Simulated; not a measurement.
**Bands by layer and vacuum level of monolayer H-MoTe2**

Wanted: the bands by layer, the work function or ionisation potential, and valence spectra of monolayer H-MoTe2.

Measurements to set the runs against:
- Band energy, valence band maximum at K minus valence band top at Gamma: 0.615 eV (ARPES (He I, 21.2 eV); pristine exfoliated monolayer, measured at 30-40 K). “Direct Measurement of the Electronic Structure and band gap nature of atomic-layer-thick 2H-MoTe2”, 2020, arxiv:2001.05894.
- Spin–orbit splitting, valence band spin splitting at K: 212 meV (ARPES, Gaussian fit of EDC; pristine exfoliated monolayer, measured at 30-40 K). “Direct Measurement of the Electronic Structure and band gap nature of atomic-layer-thick 2H-MoTe2”, 2020, arxiv:2001.05894.

Main program and level: unnamed code; DFT, PBE, plane-wave PAW, default files, scalar-relativistic, in the first sound run; inputs show where later runs differ.

### Step 1. Set-up

The structure is hexagonal, space group P6_3/mmc (No. 194). Conventional cell: a = 3.518 Å, b = 3.518 Å, c = 13.974 Å, α = 90.00°, β = 90.00°, γ = 120.00°. Nearest to Te lie 3 Mo at 2.72 Å. Mo has 6 Te at 2.72 Å nearest. Farther neighbours and most contacts between anions are not listed.

### Step 2. The crystal that the slab is cut from

The crystal itself, as given and without relaxation, is the reference for what the surface changes.

Input file input.yaml:

```yaml
crystal:
  lattice:
    - [3.5182, 0.0, 0.0]
    - [-1.7591, 3.0468505756, 0.0]
    - [0.0, 0.0, 13.9736]
  atoms:
    - { symbol: Te, position: [0.6666666667, 0.3333333333, 0.379] }
    - { symbol: Te, position: [0.3333333333, 0.6666666667, 0.879] }
    - { symbol: Te, position: [0.6666666667, 0.3333333333, 0.121] }
    - { symbol: Te, position: [0.3333333333, 0.6666666667, 0.621] }
    - { symbol: Mo, position: [0.6666666667, 0.3333333333, 0.75] }
    - { symbol: Mo, position: [0.3333333333, 0.6666666667, 0.25] }
kpoints:
  mp_grid: { grid: [12, 12, 2] }
scf:
  occupations: { method: fermi_dirac, width: 0.02 }
  n_extra_bands: 12
hamiltonian:
  xc: pbe
  pseudopotentials: { kind: paw }
output:
  forces: true
  stress: true
  efg: { contact_densities: true }
  dos:
    projected: true
    de: 0.05
    e_range: [-30, 12]
    nscf_kmesh: { grid: [12, 12, 4] }
```

Started as:

```console
$ dft run input.yaml --threads 2 --pin off --max-ram 4096MiB --backend cpu --events-out ev --progress --plain --runs-dir out
```

Numbers of over 12 decimals in the logs are rounded to 6 here.

What it wrote:

```text
scf.n_extra_bands = 12 over 46 filled bands (N_el = 92.0): the run solves 58 bands
Mo, Te: output.efg is read without spin–orbit coupling, which moves field gradients at and beside such atoms by some per cent and up to a factor of two; PAW files take it under magnetization.noncollinear and magnetization.spin_orbit
Engine: dft, aarch64-unknown-linux-gnu
Pseudopotentials: kind: paw
Pseudopotential: Te, paw, valence charge 16, recommended cutoff 420 eV (normal), Te.paw
Pseudopotential: Mo, paw, valence charge 14, recommended cutoff 420 eV (normal), Mo.paw
Functional definition: PBE
  parameter kappa = 0.804
  parameter beta = 0.066725
  exchange = pbe_x(kappa = kappa, mu = beta*pi^2/3)
  correlation = pbe_c(beta = beta)
Crystal: 6 atoms, lattice volume = 149.789 Å³
Basis set: ecut = 420 eV, 2909 PW (Γ), exchange–correlation on 48×48×192 points (8 copies of the dense FFT grid, shifted against one another)
Bands: 58, of which v1, the nominal top of the filled ones, is band 46 counted from 1 (45 counted from 0)
Symmetry: 24 space group operations
Space group: P63/mmc (ITA 194), of the structure as read, at distance tolerance 5.3e-5 Å
k-points: 38 of 288
Non-local potential: Te, projectors of the file, l = 0: 2, l = 1: 2, l = 2: 2, l = 3: 2
Non-local potential: Mo, projectors of the file, l = 0: 3, l = 1: 2, l = 2: 2, l = 3: 1
PAW form: soft (Blöchl's): semilocal exchange-correlation on the pseudo side does not see the compensation charge
PAW one-centre angular grid: Te, 590 points (default); XC on 64 Gauss nodes
PAW one-centre angular grid: Mo, 590 points (default); XC on 64 Gauss nodes
Initial density: superposition of atomic densities (neutral atoms: chi_scale 0, normalization atom), corrected by the library's trained network
Initial wavefunctions: pseudopotential atomic-orbital guess
Functional: x = pbe(κ = 0.804, μ = 0.219515), c = pbe(β = 0.066725)
SCF iter   1: F=—  HF=-37833.382039 eV  |F-HF|=—  |Δ(HF+E_count)|=         —  Δρ=4.19e-3  dr2=8.83e-3  ethr=1.77e-3  ⟨swp⟩=7.4  Hψ=8694  notcnv=0  defer=5
preconditioner: auto → Resta (q_TF=auto, 2.515 Å⁻¹)  ε∞=6.0  [insulator: Δε(μ)=0.767 eV  Ē_g=8.129 eV  σ=0.020 eV  W_gap=1.00  n_scr=52 (ndim 8)  ℏωp=18.2 eV  f_vac=0.021  D(μ)=0.00/eV (n_scr^D=0)  ε∞_Penn≈6.0]
SCF iter   2: F=—  HF=-37833.390252 eV  |F-HF|=—  |Δ(HF+E_count)|=   8.21e-3  Δρ=2.47e-3  dr2=3.15e-3  ethr=9.60e-6  ⟨swp⟩=2.0  Hψ=3506  notcnv=0  defer=180
SCF iter   3: F=—  HF=-37833.394202 eV  |F-HF|=—  |Δ(HF+E_count)|=   3.95e-3  Δρ=1.05e-3  dr2=2.62e-3  ethr=3.42e-6  ⟨swp⟩=2.0  Hψ=2848  notcnv=0  defer=180
SCF iter   4: F=—  HF=-37833.394492 eV  |F-HF|=—  |Δ(HF+E_count)|=   2.89e-4  Δρ=1.17e-4  dr2=1.76e-5  ethr=2.85e-6  ⟨swp⟩=2.0  Hψ=2536  notcnv=0  defer=180
SCF iter   5: F=—  HF=-37833.394568 eV  |F-HF|=—  |Δ(HF+E_count)|=   7.66e-5  Δρ=5.14e-5  dr2=4.32e-6  ethr=1.92e-8  ⟨swp⟩=3.0  Hψ=3914  notcnv=0  defer=180
SCF iter   6: F=—  HF=-37833.394578 eV  |F-HF|=—  |Δ(HF+E_count)|=   9.40e-6  Δρ=1.21e-5  dr2=2.94e-7  ethr=4.70e-9  ⟨swp⟩=2.0  Hψ=2702  notcnv=0  defer=180
SCF iter   7: F=-37833.394578 eV  HF=-37833.394578 eV  |F-HF|=1.17e-8  |Δ(HF+E_count)|=   3.49e-7  Δρ=4.15e-6  dr2=3.51e-8  ethr=1.09e-10  ⟨swp⟩=11.3  Hψ=9212  notcnv=0
SCF 1 converged in 7 iterations: F = -37833.394578 eV  dr2 = 3.51e-8
  greatest PAW one-centre occupation: 0.998 electrons in one spin orbital (limit 2), on the Mo atom at site 5 (counted from 0), in its partial waves of l = 0
NSCF: frozen V_eff on 57 k-points
SCF converged after 7 iterations
Free energy (F): -37833.394578 eV
Harris-Foulkes:  -37833.394578 eV  (|F-HF|=1.17e-8)
Internal energy: -37833.394578 eV  (E = F + TS)
E sigma→0 (E₀):  -37833.394578 eV
Fermi energy:    12.834899 eV
--- Per-component energies (eV) ---
  E_band       = -1144.060617
  E_kinetic    = 1609.781032
  E_local      = -7394.326269  (includes V_loc(G=0)·N_el)
  E_nonlocal   = -952.598867
  E_hartree    = 4140.466084
  E_xc         = -866.129645
  E_vxc        = -877.432906  (∫ρ·V_xc dr)
  E_paw        = -25053.964697  (= ΣΔE_a)
  E_vpaw       = -1810.418249  (= ΣTr[D̂ρ^β])
  E_aug_tail   = -0.000600  (compensation charges beyond the density's cutoff)
  E_ewald      = -9316.621616
  E_smearing   = -0.000000  (= −TS)
  E_closure    = 0.000000  (closes the sum)
  Σ components = -37833.394578   (vs F -37833.394578, Δ=0.00e0)
--- Forces (eV/Å), atoms counted from 1 ---
  atom   1  Te    -0.00000000    -0.00000000     0.17462102
  atom   2  Te     0.00000000     0.00000000     0.17462102
  atom   3  Te     0.00000000    -0.00000000    -0.17462102
  atom   4  Te     0.00000000     0.00000000    -0.17462102
  atom   5  Mo    -0.00000000    -0.00000000     0.00000000
  atom   6  Mo    -0.00000000     0.00000000     0.00000000
  max |Σ_I F_I| component: 1.16e-17 eV/Å
--- Stress (GPa, compression-positive) ---
        2.702742      -0.000000       0.000000
       -0.000000       2.702742       0.000000
        0.000000       0.000000       3.381555
  P = ⅓ Tr σ = 2.9290 GPa (29.290 kbar)
--- PAW observables at the nuclei: V_zz in 10²¹ V/m², potentials from the cell's mean, atoms counted from 1 ---
  atom   1  Te V_zz =   -18.659819   η = 0.0000   by run symmetry: allowed
            electrostatic potential = -8651.840502 V   contact ρ = 1468739.223954 e/Å³
  atom   2  Te V_zz =   -18.659819   η = 0.0000   by run symmetry: allowed
            electrostatic potential = -8651.840502 V   contact ρ = 1468739.223954 e/Å³
  atom   3  Te V_zz =   -18.659819   η = 0.0000   by run symmetry: allowed
            electrostatic potential = -8651.840502 V   contact ρ = 1468739.223954 e/Å³
  atom   4  Te V_zz =   -18.659819   η = 0.0000   by run symmetry: allowed
            electrostatic potential = -8651.840502 V   contact ρ = 1468739.223954 e/Å³
  atom   5  Mo V_zz =    -6.761629   η = 0.0000   by run symmetry: allowed
            electrostatic potential = -6354.272598 V   contact ρ = 595242.868328 e/Å³
  atom   6  Mo V_zz =    -6.761629   η = 0.0000   by run symmetry: allowed
            electrostatic potential = -6354.272598 V   contact ρ = 595242.868328 e/Å³
--- Band table (eV; the first three rows and the last of 38) ---
  k-point 0: bands = [... 42 lower, 11.4638, 11.4638, 12.1535, 12.4780, 15.3792, 15.3792, 15.5121, 15.5121, ... 8 higher]
  k-point 1: bands = [... 42 lower, 11.4462, 11.4462, 12.3965, 12.3965, 15.4169, 15.4169, 15.4169, 15.4169, ... 8 higher]
  k-point 2: bands = [... 42 lower, 11.4408, 11.4543, 12.3437, 12.3773, 15.0207, 15.1271, 15.1648, 15.2922, ... 8 higher]
  k-point 37: bands = [... 42 lower, 10.4831, 10.4831, 12.2661, 12.2661, 13.4573, 13.4573, 14.1038, 14.1038, ... 8 higher]
```

Run time: 18 s. Hardware: 2 threads of Arm Neoverse V2, shared host; peak memory 0.61 GiB; 35 s of CPU time.

Numbers from this step:

- free energy: -37833.3946 eV
- Fermi energy: 12.83 eV
- symmetry operations: 24
- pressure: 2.929 GPa
- gap on the k-mesh: 0.7600 eV
- zero of energy: valence-band maximum
- share of occupied states in no projected shell: 0.0109 of the occupied states in the window

Maxima picked by a test of local sharpness, so broad peaks and shoulders can be missing; peaks within 0.45 eV of a curve's cut are left out. Valence peaks, by row:

```tsv
photon energy (eV)	binding energy (eV)	height (% of the maximum within 13 eV)	main shell	its share (%)
21.2	10.69	7.475	Mo 4d	85.53
21.2	4.688	46.84	Mo 4d	53.48
21.2	2.488	72.52	Mo 4d	72.16
21.2	1.488	100	Mo 4d	73.52
21.2	0.5876	94.09	Mo 4d	81.03
100	10.89	88.14	Te 5s	91.74
100	4.738	62.85	Te 5p	66.41
100	3.338	73.38	Te 5p	57.55
100	2.588	76.06	Te 5p	51.97
100	1.488	100	Te 5p	50.42
100	0.5876	82.7	Mo 4d	53.35
150	10.84	45.26	Te 5s	82.05
150	4.688	47.71	Mo 4d	52.01
150	3.288	60.16	Mo 4d	58.71
150	2.488	73.06	Mo 4d	70.94
150	1.488	100	Mo 4d	72.8
150	0.5876	93.82	Mo 4d	80.47
1487	10.84	49.83	Te 5s	86.02
1487	4.738	58.39	Te 5p	65.2
1487	3.288	68.11	Te 5p	56.21
1487	2.538	74.64	Mo 4d	47.81
1487	1.488	100	Mo 4d	50.54
1487	0.5876	85.67	Mo 4d	61.17
8048	10.89	100	Te 5s	95.82
8048	4.738	57.6	Te 5p	83.56
8048	3.338	63.9	Te 5p	76.21
8048	2.738	58.92	Te 5p	78.27
8048	1.588	73.66	Te 5p	79.06
8048	0.5876	52.24	Te 5p	74.99
```

The spectra weight each projected shell by its atomic cross section (Dirac–Hartree–Slater) and angular factor, for unpolarised light with the analyser at 60° from the beam. Broadening, on top of any smearing of the DOS itself: a Gaussian of 0.15 eV and a Lorentzian of 0.2 eV plus 0.08 times the binding energy (full widths), Fermi edge at 300 K. Curves are cut 10 eV under the photon energy, above any shell that the free atom's threshold puts out of reach, or at the lower edge of the window: 11.2 eV at 21.2 eV, 14.5 eV at 100 eV, 14.5 eV at 150 eV, 14.5 eV at 1486.7 eV and 14.5 eV at 8047.8 eV. Dipole terms alone, which is rough above 3 keV; no background, satellites or final-state effects.

Share of each shell in the spectrum's area (%), by photon energy:

```tsv
shell	21.2 eV	100 eV	150 eV	1486.7 eV	8047.8 eV
Te 5s	0.2	37.1	22.1	23.9	48.0
Te 5p	30.4	35.6	22.3	39.4	44.8
Mo 5s	0.0	2.0	1.1	1.0	1.7
Mo 4d	69.3	24.5	54.3	35.3	5.2
```

### Step 3. Relaxation

System of this step: Te2Mo. The cell holds 3 atoms: 2 Te and 1 Mo. Cell: a = 3.518 Å, b = 3.518 Å, c = 18.605 Å, α = 90.0°, β = 90.0°, γ = 120.0°. It derives from Te2Mo. How the cell was made: sheets cut from a layered crystal; 1 sheet. Regions: L1, 1 atom (1 Te); L2, 1 atom (1 Mo); L3, 1 atom (1 Te). Vacuum lies along c.

The cut or typed positions aren't at rest, and spectra shift with geometry, so the relaxation comes first. A dispersion term is on.

Input file input.yaml:

```yaml
crystal:
  lattice:
    - [3.5182, 0.0, 0.0]
    - [-1.7591, 3.046850576, 0.0]
    - [0.0, 0.0, 18.6051888]
  atoms:
    - { symbol: Te, position: [0.666666667, 0.333333333, 0.596886649] }
    - { symbol: Mo, position: [0.333333333, 0.666666667, 0.5] }
    - { symbol: Te, position: [0.666666667, 0.333333333, 0.403113351] }
kpoints:
  mp_grid: { grid: [6, 6, 1] }
scf:
  occupations: { method: fermi_dirac, width: 0.02 }
  n_extra_bands: 8
hamiltonian:
  xc: pbe
  pseudopotentials: { kind: paw }
  dispersion: d3bj
output:
  forces: true
  write_potential: true
  volumetric_format: []
relax:
  f_tol: 0.03
  max_steps: 45
```

What it wrote:

```text
[...]
Crystal: 3 atoms, lattice volume = 199.437 Å³
Basis set: ecut = 420 eV, 3873 PW (Γ), exchange–correlation on 48×48×250 points (8 copies of the dense FFT grid, shifted against one another)
Bands: 31, of which v1, the nominal top of the filled ones, is band 23 counted from 1 (22 counted from 0)
Symmetry: 12 space group operations
[...]
k-points: 7 of 36 (time reversal used)
[...]
SCF iter   1: F=—  HF=-18917.907285 eV  |F-HF|=—  |Δ(HF+E_count)|=         —  Δρ=3.03e-3  dr2=6.69e-3  ethr=1.77e-3  ⟨swp⟩=9.9  Hψ=1118  notcnv=0
[...]
SCF iter   6: F=-18917.914319 eV  HF=-18917.914318 eV  |F-HF|=3.61e-7  |Δ(HF+E_count)|=   7.01e-6  Δρ=1.22e-5  dr2=5.12e-7  ethr=1.21e-8  ⟨swp⟩=9.9  Hψ=1585  notcnv=0
SCF 1 converged in 6 iterations: F = -18917.914319 eV  dr2 = 5.12e-7
[...]
relax step   1: F+E_penalty+E_count = -18917.91431886 eV  Δ(F+E_penalty+E_count) = +0.000e0 eV  max|allowed force component| = 1.279e-1 eV/Å  Δτ_max = 0.0000 Å  (6 SCF iters, dr2 threshold 2.25e-5 eV, accepted)
[...]
iter 1 solved again at ethr=2.20e-5 eV; its pass at ethr=3.10e-3 eV (dr2=1.01e-2 eV) is discarded
[...]
SCF iter   5: F=-18917.906729 eV  HF=-18917.906729 eV  |F-HF|=1.81e-7  |Δ(HF+E_count)|=   1.49e-6  Δρ=2.09e-5  dr2=9.92e-7  ethr=2.22e-9  ⟨swp⟩=9.9  Hψ=1550  notcnv=0
SCF 2 converged in 5 iterations: F = -18917.906729 eV  dr2 = 9.92e-7
relax step   2: F+E_penalty+E_count = -18917.90672909 eV  Δ(F+E_penalty+E_count) = +7.590e-3 eV  max|allowed force component| = 3.389e-1 eV/Å  Δτ_max = 0.0348 Å  (5 SCF iters, dr2 threshold 1.02e-6 eV, rejected (line search))
SCF iter   1: F=—  HF=-18917.916232 eV  |F-HF|=—  |Δ(HF+E_count)|=         —  Δρ=1.18e-3  dr2=4.79e-3  ethr=1.07e-4  ⟨swp⟩=4.9  Hψ=532  notcnv=0  defer=18
[...]
SCF iter   6: F=-18917.915490 eV  HF=-18917.915490 eV  |F-HF|=1.58e-8  |Δ(HF+E_count)|=   1.56e-7  Δρ=3.23e-6  dr2=4.53e-8  ethr=2.17e-10  ⟨swp⟩=10.4  Hψ=1403  notcnv=0
SCF 3 converged in 6 iterations: F = -18917.915490 eV  dr2 = 4.53e-8
relax step   3: F+E_penalty+E_count = -18917.91549038 eV  Δ(F+E_penalty+E_count) = -1.172e-3 eV  max|allowed force component| = 4.361e-3 eV/Å  Δτ_max = 0.0095 Å  (6 SCF iters, accepted)
NSCF: frozen V_eff on 7 k-points
the band table was solved once a step of the walk had ended and its energy, with any forces and stress, was formed, with the checks that follow a solve (1379 applications of the Hamiltonian). They found nothing against the state; the energy, forces and stress were not computed again (output.eigenvalues in the input reference)
WARN: The output density's exchange-correlation potential varies sharply where the density is thin. Do not read a vacuum level from v_tot or v_xc, or from such a field of the output density. On a cell that repeats whose density bears no net charge and no dipole along the vacuum's axis use v_es (v_loc + v_h of the components); under efield.dipole_correction with no amplitude use v_es + v_field, which holds any externa [...]
SCF converged after 6 iterations
Free energy (F): -18917.915490 eV
[...]
Internal energy: -18917.915490 eV  (E = F + TS)
E sigma→0 (E₀):  -18917.915490 eV
Fermi energy:    2.186604 eV
[...]
--- Forces (eV/Å), atoms counted from 1 ---
  atom   1  Te    -0.00000000    -0.00000000    -0.00436144
  atom   2  Mo     0.00000000     0.00000000     0.00000000
  atom   3  Te    -0.00000000    -0.00000000     0.00436144
  max |Σ_I F_I| component: 1.16e-17 eV/Å
--- Band table (eV; the first three rows and the last of 7) ---
  k-point 0: bands = [... 19 lower, -0.0060, 0.7690, 0.7690, 1.0702, 4.7632, 4.7632, 5.0392, 5.0392, ... 4 higher]
  k-point 1: bands = [... 19 lower, 0.3029, 0.3233, 0.7711, 1.0012, 3.5877, 3.8293, 4.3396, 5.0141, ... 4 higher]
  k-point 2: bands = [... 19 lower, -0.3750, 0.1039, 0.6167, 0.9910, 3.0800, 3.3964, 4.2748, 5.2621, ... 4 higher]
  k-point 6: bands = [... 19 lower, -1.3887, -1.3176, -0.1678, 1.6101, 2.7632, 3.4493, 4.1878, 5.7319, ... 4 higher]
--- Relaxed structure (3 steps of the walk, 2 accepted, 0 SCFs on fresh bases) ---
  F+E_penalty+E_count = -18917.91549038 eV   max|allowed force component| = 4.361e-3 eV/Å
  atoms:
    - { symbol: Te, position: [0.666667, 0.333333, 0.597399] }
    - { symbol: Mo, position: [0.333333, 0.666667, 0.5] }
    - { symbol: Te, position: [0.666667, 0.333333, 0.402601] }
```

Run time: 4.1 s. Hardware: 2 threads; peak memory 0.41 GiB; 7.9 s of CPU time.

The steps of the relaxation:

```tsv
step	energy less that of the first step (eV)	largest force component (eV/Å)
1	0.0000	0.1279
2	0.0076	0.3389
3	-0.0012	0.0044
```

Relaxation step 2 was tried and not accepted.

The run keeps the 12 symmetry operations that it works with, so distortions that break them were not tested.

The relaxed structure:

```cif
data_structure
_symmetry_space_group_name_H-M 'P 1'
_symmetry_Int_Tables_number 1
_cell_length_a 3.5182
_cell_length_b 3.5182
_cell_length_c 18.6052
_cell_angle_alpha 90.000
_cell_angle_beta 90.000
_cell_angle_gamma 120.000
_cell_volume 199.44
loop_
_atom_site_label
_atom_site_type_symbol
_atom_site_fract_x
_atom_site_fract_y
_atom_site_fract_z
_atom_site_occupancy
Te1 Te 0.66667 0.33333 0.59740 1
Mo2 Mo 0.33333 0.66667 0.50000 1
Te3 Te 0.66667 0.33333 0.40260 1
```

A gap read on the k-mesh alone can miss the band edges.

Numbers from this step:

| Item | Value |
| --- | --- |
| free energy | -18917.9155 eV |
| Fermi energy | 2.187 eV |
| symmetry operations | 12 |
| gap on the k-mesh | 1.153 eV |
| ionisation potential, upper face | 4.840 eV |
| upper vacuum level less the lowest empty level (Kohn–Sham affinity) | 3.688 eV |
| ionisation potential, lower face | 4.840 eV |

The relaxation ends 0.4 meV an atom lower, with a largest force component of 0.0044 eV/Å.

(Part 1 of 4 ends here.)

[Logs are printed without paths, hosts, clocks, repeated set-up lines and the standing remarks that a program may print on its own settings, such as how far it seeks lower states.]

[Hosts, paths, dates, database ids (printed as entryN), source tags and the programs' standing remarks are cut or masked in the printed files.]

[Maps of the electrostatic potential energy from the program leave out the sawtooth potential of an applied field or a dipole correction, so their vacuum need not be flat; work functions include it.]
